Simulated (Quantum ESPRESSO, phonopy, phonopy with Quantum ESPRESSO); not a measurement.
Records of electronic-structure calculations.

SrO (Fm-3m): phonons against volume. Symmetry: Fm-3m, No. 225, cubic system. Conventional cell: a = 5.066 Å, b = 5.066 Å, c = 5.066 Å, α = 90.00°, β = 90.00°, γ = 90.00°. Nearest to Sr lie 6 O at 2.53 Å. O has 6 Sr at 2.53 Å nearest. Farther neighbours and most contacts between anions are not listed. The calculation used DFT LDA, scalar-relativistic, plane waves, GBRV ultrasoft pseudopotentials in Quantum ESPRESSO 7.5, phonopy with Quantum ESPRESSO 4.10.0 / 7.5 and phonopy 4.10.0, with cutoff 45 Ry, 6×6×6 k-mesh, fixed occupations, 2×2×2 supercell, supercell k mesh 3×3×3, displacement 0.02 Å in one of its runs. The volume expansion coefficient at 300 K is 37.91 1e-6/K, the isothermal bulk modulus at 300 K is 96.76 GPa and the C_P at 300 K is 22.86 J/mol-atom/K. The Grüneisen parameter at 300 K is 1.623 and the mean mode Grüneisen parameter at 300 K is 1.56. Near room temperature SrO expands by 37.9 × 10⁻⁶/K in volume by LDA, with C_P = 22.9 J/(mol K) per mole of atoms and B_T = 96.8 GPa. The q-mesh is coarse, and the expansion can converge slowly with it. The database entry behind the starting cell differs from later determinations by our own check (about 0.5 % short).

```
Sr O
1.0
     0.00000    2.53280    2.53280
     2.53280    0.00000    2.53280
     2.53280    2.53280    0.00000
Sr O
1 1
Direct
  0.50000 0.50000 0.50000
  0.00000 0.00000 0.00000
```

Wall times in the study that this comes from, which may hold more runs than are used here (LDA, SrO, cutoff 45 Ry), on shared hosts:

| program | run | atoms | k-mesh | supercell | hardware | runs | wall time |
| --- | --- | --- | --- | --- | --- | --- | --- |
| Quantum ESPRESSO's pw.x | SCF | 2 | 6×6×6 | – | 4 MPI ranks of Arm Neoverse V1 | 7 | 2.6 to 4.1 s each |
| Quantum ESPRESSO's pw.x | cell relaxation | 2 | 6×6×6 | – | 4 MPI ranks of Arm Neoverse V1 | 1 | 11 s |
| Quantum ESPRESSO's ph.x | phonons by linear response | 2 | 6×6×6 | – | 4 MPI ranks of Arm Neoverse V1 | 6 | 28 to 29 s each |
| Quantum ESPRESSO's pw.x | SCF | 16 in the unit cell | 3×3×3 | 2×2×2 | 2 MPI ranks of Arm Neoverse V1 | 7 | 2.2 to 2.5 min each |

Each time is that of one step. Some steps read the files of earlier runs, which need not all be listed here.

[Logs are printed without paths, hosts, clocks, repeated set-up lines and the standing remarks that a program may print on its own settings, such as how far it seeks lower states.]

[Hosts, paths, dates, database ids (printed as entryN), source tags and the programs' standing remarks are cut or masked in the printed files.]

[A step with changed settings may run another functional than the one named; its input shows which.]

[Pressures of single members of a volume series are the stress at the run's cutoff; with an incomplete basis they can lie off −dE/dV of the same runs, and they are not shown converged.]
